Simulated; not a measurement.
# GaAs: band edges against volume

How do the gap and the masses of GaAs follow its volume? The cell was relaxed beforehand at this level; its volume lies 0.6 % over that of the starting entry.

Calculated with an electronic-structure code; DFT r2SCAN, spin-orbit coupling, plane waves, PAW; PAW set soft_1.

## Step 1: The structure

Symmetry: F-43m, No. 216, cubic system. The conventional cell has a = 5.665 Å, b = 5.665 Å, c = 5.665 Å, α = 90.00°, β = 90.00°, γ = 90.00°. Nearest to Ga lie 4 As at 2.45 Å. Nearest to As lie 4 Ga at 2.45 Å. Farther neighbours are not listed.

## Step 2: Tight relaxation

The runs that follow take small differences, which need a base closer to rest than an ordinary relaxation gives.

Input file input.yaml:

```yaml
crystal:
  lattice:
    - [0.0, 2.8324762587, 2.8324762587]
    - [2.8324762587, 0.0, 2.8324762587]
    - [2.8324762587, 2.8324762587, 0.0]
  atoms:
    - { symbol: Ga, position: [0.0, 0.0, 0.0] }
    - { symbol: As, position: [0.75, 0.75, 0.75] }
kpoints:
  mp_grid: { grid: [6, 6, 6] }
hamiltonian:
  xc: r2scan
  pseudopotentials: { kind: paw_fr, paw: { folder: soft_1 } }
scf:
  occupations: { method: fixed }
output:
  forces: true
  stress: true
  eigenvalues: true
magnetization:
  noncollinear: true
  spin_orbit: true
relax:
  adjacent_minimum: "off"
  f_tol: 0.001
  max_steps: 60
  cell: { stress_tol: 0.01 }
```

On the command line:

```
$ dft run input.yaml --threads 4 --pin off --max-ram 9216MiB --backend cpu --events-out ev --progress --plain --runs-dir out
```

Numbers of over 12 decimals in the logs are rounded to 6 here.

Log:

```text
Engine: dft, x86_64-unknown-linux-gnu
Pseudopotentials: kind: paw_fr
Pseudopotential: Ga, paw, valence charge 13, recommended cutoff 500 eV (meta_gga), soft_1/Ga.paw
Pseudopotential: As, paw, valence charge 15, recommended cutoff 500 eV (meta_gga), soft_1/As.paw
Functional definition: r2SCAN
  parameter k0 = 0.174
  parameter k1 = 0.065
  parameter a1 = 4.9479
[...]
F+E_penalty+E_count = -8650.27554974 eV   max|allowed force component| = 4.626e-18 eV/Å   (the final SCF, on the basis selected at the relaxed cell)
  cell:  # Å, volume = 45.4495 Å³
    - [0.0, 2.8324762587, 2.8324762587]
    - [2.8324762587, 0.0, 2.8324762587]
    - [2.8324762587, 2.8324762587, 0.0]
  atoms:
    - { symbol: Ga, position: [0.0, 0.0, 0.0] }
    - { symbol: As, position: [0.75, 0.75, 0.75] }
[key lines of the parts left out:]
SCF converged after 7 iterations
Magnetization: |M| = 0.0000 μB,  M = (+0.0000, +0.0000, +0.0000) μB
Free energy (F): -8650.275550 eV
Fermi energy:    7.709442 eV
P = ⅓ Tr σ = 0.0018 GPa (0.018 kbar)
```

It took 19 s on 4 threads of Intel Xeon at 2.50GHz (Skylake/Cascade Lake), shared host; peak memory 0.74 GiB.

Little changed from the start: no atom moved by 0.005 Å and no cell edge by 0.1 %.

Numbers from this step:

- free energy: -8650.2755 eV
- pressure: 0.001844 GPa
- energy per atom: -4325.1378 eV
- volume per atom: 22.72 Å³/atom
- VBM k: 0, 0, 0
- CBM k: 0, 0, 0
- gap on the ground-state mesh: 0.8659 eV
- direct gap on the ground-state mesh: 0.8659 eV

## Step 3: Cell, V/V0 = 1

A self-consistent run at this geometry gives its density, potential and energy.

The unstrained member of the series.

Edit input.yaml of step 2 so:

```diff
@@ -14,3 +14,3 @@
 scf:
-  occupations: { method: fixed }
+  occupations: { method: gaussian, width: 0.02 }
 output:
@@ -22,6 +22 @@
   spin_orbit: true
-relax:
-  adjacent_minimum: "off"
-  f_tol: 0.001
-  max_steps: 60
-  cell: { stress_tol: 0.01 }
```

Log:

```text
[...]
Crystal: 2 atoms, lattice volume = 45.449 Å³
Basis set: ecut = 500 eV, 1139 PW (Γ), exchange–correlation on 120×120×120 points (64 copies of the dense FFT grid, shifted against one another)
Bands: 36, of which v1, the nominal top of the filled ones, is band 28 counted from 1 (27 counted from 0)
[...]
k-point 0: bands = [... 24 lower, 7.7096, 7.7096, 7.7096, 7.7096, 8.5754, 8.5754, 11.5277, 11.5277, ... 4 higher]
  k-point 1: bands = [... 24 lower, 7.1090, 7.1090, 7.3153, 7.3186, 9.6038, 9.6038, 12.1519, 12.1519, ... 4 higher]
  k-point 2: bands = [... 24 lower, 6.5469, 6.5469, 6.7480, 6.7507, 9.1801, 9.1801, 12.6050, 12.6050, ... 4 higher]
  k-point 15: bands = [... 24 lower, 4.1203, 4.2279, 4.3253, 4.3590, 11.1967, 11.2340, 11.3607, 11.4423, ... 4 higher]
[key lines of the parts left out:]
SCF converged after 7 iterations
Magnetization: |M| = 0.0000 μB,  M = (+0.0000, +0.0000, +0.0000) μB
Free energy (F): -8650.275550 eV
Fermi energy:    8.142629 eV
P = ⅓ Tr σ = 0.0021 GPa (0.021 kbar)
```

Wall time 10 s (4 threads); peak memory 0.7 GiB; 29 s of CPU time.

The pressure is 0.00 GPa.

The run ends at a pressure of 0.00 GPa.

## Step 4: Band edges, V/V0 = 1

Central differences along 13 directions give the curvature at each extremum. Two step lengths are used, which the caption names.

input.yaml, the sections that differ from step 3:

```yaml
scf:
  occupations: { method: gaussian, width: 0.01 }
  n_extra_bands: 16
output:
  eigenvalues: true
  eigenstates:
    kpoints:
      - [0.0, 0.0, 0.0]
      - [0.0, 0.003606421, 0.003606421]
      - [0.003606421, 0.0, 0.003606421]
      - [0.003606421, 0.003606421, 0.0]
      - [0.002550125, 0.002550125, 0.005100249]
      - [-0.002550125, 0.002550125, 0.0]
      - [0.002550125, 0.005100249, 0.002550125]
      - [-0.002550125, 0.0, 0.002550125]
      [... 204 more points cut here ...]
checkpoint:
  read: start.run
  write: ck
  compress: false
  write_wavefunctions: false
  write_every: 100000
# crystal, kpoints, hamiltonian, magnetization: as in step 3
```

Log:

```text
[...]
Crystal: 2 atoms, lattice volume = 45.449 Å³
Basis set: ecut = 500 eV, 1139 PW (Γ), exchange–correlation on 120×120×120 points (64 copies of the dense FFT grid, shifted against one another)
Bands: 44, of which v1, the nominal top of the filled ones, is band 28 counted from 1 (27 counted from 0)
Symmetry: 24 space group operations + 24 with time reversal
[...]
k-point 0: bands = [... 24 lower, 7.7095, 7.7095, 7.7095, 7.7095, 8.5753, 8.5753, 11.5278, 11.5278, ... 12 higher]
  k-point 1: bands = [... 24 lower, 7.1089, 7.1089, 7.3151, 7.3185, 9.6038, 9.6038, 12.1519, 12.1519, ... 12 higher]
  k-point 2: bands = [... 24 lower, 6.5468, 6.5468, 6.7479, 6.7506, 9.1801, 9.1801, 12.6050, 12.6050, ... 12 higher]
  k-point 15: bands = [... 24 lower, 4.1202, 4.2279, 4.3252, 4.3590, 11.1967, 11.2340, 11.3607, 11.4423, ... 12 higher]
[key lines of the parts left out:]
SCF converged after 3 iterations
Magnetization: |M| = 0.0000 μB,  M = (+0.0000, +0.0000, +0.0000) μB
Free energy (F): -8650.275550 eV
Fermi energy:    8.142439 eV
```

It took 45 s on 4 threads; peak memory 0.94 GiB; 2.8 min of CPU time.

Principal masses from central differences at 0.008 and 0.03 1/Å; none where several bands meet, where no mass tensor could be fitted or where the gap at the point is too small for a parabola. Band extrema:

| band | point | k1 | k2 | k3 | valleys in the zone | degeneracy | E - E_VBM (eV) | direct gap there (eV) | m1 (m_e) | m2 (m_e) | m3 (m_e) | DOS mass of one valley (m_e) | conductivity mass (m_e) | non-parabolicity (1/eV) |
| --- | --- | --- | --- | --- | --- | --- | --- | --- | --- | --- | --- | --- | --- | --- |
| conduction | Γ | 0 | 0 | 0 | 1 | 2 | 0.8659 | 0.8659 | 0.0501 | 0.0501 | 0.0501 | 0.0501 | 0.0501 | 1.2 |
| conduction | L | 0 | 0 | -0.5 | 4 | 2 | 1.251 | 2.435 | 0.109 | 0.109 | 1.71 | 0.274 | 0.159 | 0.32 |
| conduction | Γ-X 0.85 | 0 | 0.4245 | 0.4245 | 6 | 2 | 1.605 | 4.329 | 0.215 | 0.215 | 1.02 | 0.361 | 0.292 | - |
| valence | Γ | 0 | 0 | 0 | 1 | 4 | 0 | 0.8659 | - | - | - | - | - | - |

The gap is 0.866 eV.

## Step 5: Cell, V/V0 = 0.98

The volume is imposed; shape and ions relax where symmetry leaves them free.

The cell differs from the one that the last finished run ended in (a 4.006 → 3.979 Å, b 4.006 → 3.979 Å, c 4.006 → 3.979 Å).

input.yaml, the sections that differ from step 4:

```yaml
crystal:
  lattice:
    - [0.0, 2.8134657781, 2.8134657781]
    - [2.8134657781, 0.0, 2.8134657781]
    - [2.8134657781, 2.8134657781, 0.0]
  atoms:
    - { symbol: Ga, position: [0.0, 0.0, 0.0] }
    - { symbol: As, position: [0.75, 0.75, 0.75] }
scf:
  occupations: { method: gaussian, width: 0.02 }
output:
  forces: true
  stress: true
  eigenvalues: true
# kpoints, hamiltonian, magnetization: as in step 4
# checkpoint: removed
```

Log:

```text
[...]
Crystal: 2 atoms, lattice volume = 44.540 Å³
Basis set: ecut = 500 eV, 1139 PW (Γ), exchange–correlation on 120×120×120 points (64 copies of the dense FFT grid, shifted against one another)
Bands: 36, of which v1, the nominal top of the filled ones, is band 28 counted from 1 (27 counted from 0)
[...]
k-point 0: bands = [... 24 lower, 7.9820, 7.9820, 7.9820, 7.9820, 9.0105, 9.0105, 11.8041, 11.8041, ... 4 higher]
  k-point 1: bands = [... 24 lower, 7.3678, 7.3678, 7.5755, 7.5789, 9.9690, 9.9690, 12.4423, 12.4423, ... 4 higher]
  k-point 2: bands = [... 24 lower, 6.7911, 6.7911, 6.9938, 6.9966, 9.5182, 9.5182, 12.8929, 12.8929, ... 4 higher]
  k-point 15: bands = [... 24 lower, 4.2997, 4.4071, 4.5040, 4.5388, 11.4703, 11.5064, 11.6711, 11.7510, ... 4 higher]
[key lines of the parts left out:]
SCF converged after 7 iterations
Magnetization: |M| = 0.0000 μB,  M = (+0.0000, +0.0000, +0.0000) μB
Free energy (F): -8650.271280 eV
Fermi energy:    8.496405 eV
P = ⅓ Tr σ = 1.5434 GPa (15.434 kbar)
```

Wall time 8.7 s (4 threads); peak memory 0.7 GiB.

The pressure is 1.54 GPa.

The run ends at a pressure of 1.54 GPa.

## Step 6: Band edges, V/V0 = 0.98

input.yaml, the sections that differ from step 5:

```yaml
scf:
  occupations: { method: gaussian, width: 0.01 }
  n_extra_bands: 16
output:
  eigenvalues: true
  eigenstates:
    kpoints:
      - [0.0, 0.0, 0.0]
      - [0.0, 0.003582216, 0.003582216]
      - [0.003582216, 0.0, 0.003582216]
      - [0.003582216, 0.003582216, 0.0]
      - [0.002533009, 0.002533009, 0.005066018]
      - [-0.002533009, 0.002533009, 0.0]
      - [0.002533009, 0.005066018, 0.002533009]
      - [-0.002533009, 0.0, 0.002533009]
      [... 151 more points cut here ...]
checkpoint:
  read: start.run
  write: ck
  compress: false
  write_wavefunctions: false
  write_every: 100000
# crystal, kpoints, hamiltonian, magnetization: as in step 5
```

Log:

```text
[...]
Crystal: 2 atoms, lattice volume = 44.540 Å³
Basis set: ecut = 500 eV, 1139 PW (Γ), exchange–correlation on 120×120×120 points (64 copies of the dense FFT grid, shifted against one another)
Bands: 44, of which v1, the nominal top of the filled ones, is band 28 counted from 1 (27 counted from 0)
Symmetry: 24 space group operations + 24 with time reversal
[...]
k-point 0: bands = [... 24 lower, 7.9818, 7.9818, 7.9818, 7.9818, 9.0105, 9.0105, 11.8041, 11.8041, ... 12 higher]
  k-point 1: bands = [... 24 lower, 7.3677, 7.3677, 7.5753, 7.5788, 9.9689, 9.9689, 12.4424, 12.4424, ... 12 higher]
  k-point 2: bands = [... 24 lower, 6.7910, 6.7910, 6.9936, 6.9965, 9.5182, 9.5182, 12.8929, 12.8929, ... 12 higher]
  k-point 15: bands = [... 24 lower, 4.2996, 4.4070, 4.5039, 4.5387, 11.4703, 11.5064, 11.6710, 11.7509, ... 12 higher]
[key lines of the parts left out:]
SCF converged after 3 iterations
Magnetization: |M| = 0.0000 μB,  M = (+0.0000, +0.0000, +0.0000) μB
Free energy (F): -8650.271280 eV
Fermi energy:    8.496203 eV
```

It took 36 s on 4 threads; peak memory 0.84 GiB; 2.2 min of CPU time.

Principal masses from central differences at 0.008 and 0.03 1/Å; none where several bands meet, where no mass tensor could be fitted or where the gap at the point is too small for a parabola. Band extrema:

| band | point | k1 | k2 | k3 | valleys in the zone | degeneracy | E - E_VBM (eV) | direct gap there (eV) | m1 (m_e) | m2 (m_e) | m3 (m_e) | DOS mass of one valley (m_e) | conductivity mass (m_e) | non-parabolicity (1/eV) |
| --- | --- | --- | --- | --- | --- | --- | --- | --- | --- | --- | --- | --- | --- | --- |
| conduction | Γ | 0 | 0 | 0 | 1 | 2 | 1.029 | 1.029 | 0.0576 | 0.0576 | 0.0576 | 0.0576 | 0.0576 | 1 |
| conduction | L | 0 | 0.5 | 0 | 4 | 2 | 1.313 | 2.529 | 0.11 | 0.11 | 1.71 | 0.275 | 0.16 | 0.39 |
| valence | Γ | 0 | 0 | 0 | 1 | 4 | 0 | 1.029 | - | - | - | - | - | - |

The gap is 1.029 eV, +163 meV against the first member of the series.

## Step 7: Cell, V/V0 = 1.02

The cell differs from the one that the last finished run ended in (a 3.979 → 4.032 Å, b 3.979 → 4.032 Å, c 3.979 → 4.032 Å).

input.yaml, the sections that differ from step 6:

```yaml
crystal:
  lattice:
    - [0.0, 2.8512349263, 2.8512349263]
    - [2.8512349263, 0.0, 2.8512349263]
    - [2.8512349263, 2.8512349263, 0.0]
  atoms:
    - { symbol: Ga, position: [0.0, 0.0, 0.0] }
    - { symbol: As, position: [0.75, 0.75, 0.75] }
scf:
  occupations: { method: gaussian, width: 0.02 }
output:
  forces: true
  stress: true
  eigenvalues: true
# kpoints, hamiltonian, magnetization: as in step 6
# checkpoint: removed
```

Log:

```text
[...]
Crystal: 2 atoms, lattice volume = 46.358 Å³
Basis set: ecut = 500 eV, 1243 PW (Γ), exchange–correlation on 120×120×120 points (64 copies of the dense FFT grid, shifted against one another)
Bands: 36, of which v1, the nominal top of the filled ones, is band 28 counted from 1 (27 counted from 0)
[...]
k-point 0: bands = [... 24 lower, 7.4483, 7.4483, 7.4483, 7.4483, 8.1565, 8.1565, 11.2615, 11.2615, ... 4 higher]
  k-point 1: bands = [... 24 lower, 6.8607, 6.8607, 7.0657, 7.0688, 9.2521, 9.2521, 11.8721, 11.8721, ... 4 higher]
  k-point 2: bands = [... 24 lower, 6.3127, 6.3127, 6.5122, 6.5148, 8.8550, 8.8550, 12.3275, 12.3275, ... 4 higher]
  k-point 15: bands = [... 24 lower, 3.9480, 4.0559, 4.1535, 4.1863, 10.9326, 10.9717, 11.0607, 11.1433, ... 4 higher]
[key lines of the parts left out:]
SCF converged after 7 iterations
Magnetization: |M| = 0.0000 μB,  M = (+0.0000, +0.0000, +0.0000) μB
Free energy (F): -8650.271602 eV
Fermi energy:    7.802622 eV
P = ⅓ Tr σ = -1.3759 GPa (-13.759 kbar)
```

Elapsed: 9.7 s, on 4 threads; peak memory 0.72 GiB.

The pressure is -1.38 GPa.

The run ends at a pressure of -1.38 GPa.

## Step 8: Band edges, V/V0 = 1.02

input.yaml, the sections that differ from step 7:

```yaml
scf:
  occupations: { method: gaussian, width: 0.01 }
  n_extra_bands: 16
output:
  eigenvalues: true
  eigenstates:
    kpoints:
      - [0.0, 0.0, 0.0]
      - [0.0, 0.003630305, 0.003630305]
      - [0.003630305, 0.0, 0.003630305]
      - [0.003630305, 0.003630305, 0.0]
      - [0.002567013, 0.002567013, 0.005134027]
      - [-0.002567013, 0.002567013, 0.0]
      - [0.002567013, 0.005134027, 0.002567013]
      - [-0.002567013, 0.0, 0.002567013]
      [... 151 more points cut here ...]
checkpoint:
  read: start.run
  write: ck
  compress: false
  write_wavefunctions: false
  write_every: 100000
# crystal, kpoints, hamiltonian, magnetization: as in step 7
```

Log:

```text
[...]
Crystal: 2 atoms, lattice volume = 46.358 Å³
Basis set: ecut = 500 eV, 1243 PW (Γ), exchange–correlation on 120×120×120 points (64 copies of the dense FFT grid, shifted against one another)
Bands: 44, of which v1, the nominal top of the filled ones, is band 28 counted from 1 (27 counted from 0)
Symmetry: 24 space group operations + 24 with time reversal
[...]
k-point 0: bands = [... 24 lower, 7.4482, 7.4482, 7.4482, 7.4482, 8.1565, 8.1565, 11.2615, 11.2615, ... 12 higher]
  k-point 1: bands = [... 24 lower, 6.8606, 6.8606, 7.0656, 7.0687, 9.2520, 9.2520, 11.8722, 11.8722, ... 12 higher]
  k-point 2: bands = [... 24 lower, 6.3126, 6.3126, 6.5121, 6.5147, 8.8550, 8.8550, 12.3275, 12.3275, ... 12 higher]
  k-point 15: bands = [... 24 lower, 3.9479, 4.0559, 4.1535, 4.1863, 10.9326, 10.9717, 11.0606, 11.1433, ... 12 higher]
[key lines of the parts left out:]
SCF converged after 3 iterations
Magnetization: |M| = 0.0000 μB,  M = (+0.0000, +0.0000, +0.0000) μB
Free energy (F): -8650.271602 eV
Fermi energy:    7.802406 eV
```

Wall time 38 s (4 threads); peak memory 0.86 GiB.

Principal masses from central differences at 0.008 and 0.03 1/Å; none where several bands meet, where no mass tensor could be fitted or where the gap at the point is too small for a parabola. Band extrema:

| band | point | k1 | k2 | k3 | valleys in the zone | degeneracy | E - E_VBM (eV) | direct gap there (eV) | m1 (m_e) | m2 (m_e) | m3 (m_e) | DOS mass of one valley (m_e) | conductivity mass (m_e) | non-parabolicity (1/eV) |
| --- | --- | --- | --- | --- | --- | --- | --- | --- | --- | --- | --- | --- | --- | --- |
| conduction | Γ | 0 | 0 | 0 | 1 | 2 | 0.7083 | 0.7083 | 0.0425 | 0.0425 | 0.0425 | 0.0425 | 0.0425 | 1.4 |
| conduction | L | 0 | 0.5 | 0 | 4 | 2 | 1.19 | 2.345 | 0.108 | 0.108 | 1.7 | 0.271 | 0.157 | 0.41 |
| valence | Γ | 0 | 0 | 0 | 1 | 4 | 0 | 0.7083 | - | - | - | - | - | - |

The gap is 0.708 eV, -158 meV against the first member of the series.

## Step 9: Cell, V/V0 = 0.96

The cell differs from the one that the last finished run ended in (a 4.032 → 3.952 Å, b 4.032 → 3.952 Å, c 4.032 → 3.952 Å).

input.yaml, the sections that differ from step 8:

```yaml
crystal:
  lattice:
    - [0.0, 2.7941948598, 2.7941948598]
    - [2.7941948598, 0.0, 2.7941948598]
    - [2.7941948598, 2.7941948598, 0.0]
  atoms:
    - { symbol: Ga, position: [0.0, 0.0, 0.0] }
    - { symbol: As, position: [0.75, 0.75, 0.75] }
scf:
  occupations: { method: gaussian, width: 0.02 }
output:
  forces: true
  stress: true
  eigenvalues: true
# kpoints, hamiltonian, magnetization: as in step 8
# checkpoint: removed
```

Log:

```text
[...]
Crystal: 2 atoms, lattice volume = 43.631 Å³
Basis set: ecut = 500 eV, 1067 PW (Γ), exchange–correlation on 120×120×120 points (64 copies of the dense FFT grid, shifted against one another)
Bands: 36, of which v1, the nominal top of the filled ones, is band 28 counted from 1 (27 counted from 0)
[...]
k-point 1: bands = [... 24 lower, 7.6376, 7.6376, 7.8467, 7.8503, 10.3478, 10.3478, 12.7443, 12.7443, ... 4 higher]
  k-point 2: bands = [... 24 lower, 7.0457, 7.0457, 7.2500, 7.2530, 9.8701, 9.8701, 13.1918, 13.1918, ... 4 higher]
  k-point 15: bands = [... 24 lower, 4.4866, 4.5937, 4.6900, 4.7258, 11.7542, 11.7895, 11.9920, 12.0699, ... 4 higher]
[key lines of the parts left out:]
SCF converged after 8 iterations
Magnetization: |M| = 0.0000 μB,  M = (+0.0000, +0.0000, +0.0000) μB
Free energy (F): -8650.257722 eV
Fermi energy:    8.864692 eV
P = ⅓ Tr σ = 3.2659 GPa (32.659 kbar)
```

Elapsed: 9.5 s, on 4 threads; peak memory 0.71 GiB; 31 s of CPU time.

The pressure is 3.27 GPa.

The run ends at a pressure of 3.27 GPa.

[end of part 1 of 3]

[Launcher and loader lines and one remark on files are left out of these logs.]

[Logs are printed without paths, hosts, clocks, repeated set-up lines and the standing remarks that a program may print on its own settings, such as how far it seeks lower states.]

[Hosts, paths, dates, database ids (printed as entryN), source tags and the programs' standing remarks are cut or masked in the printed files.]
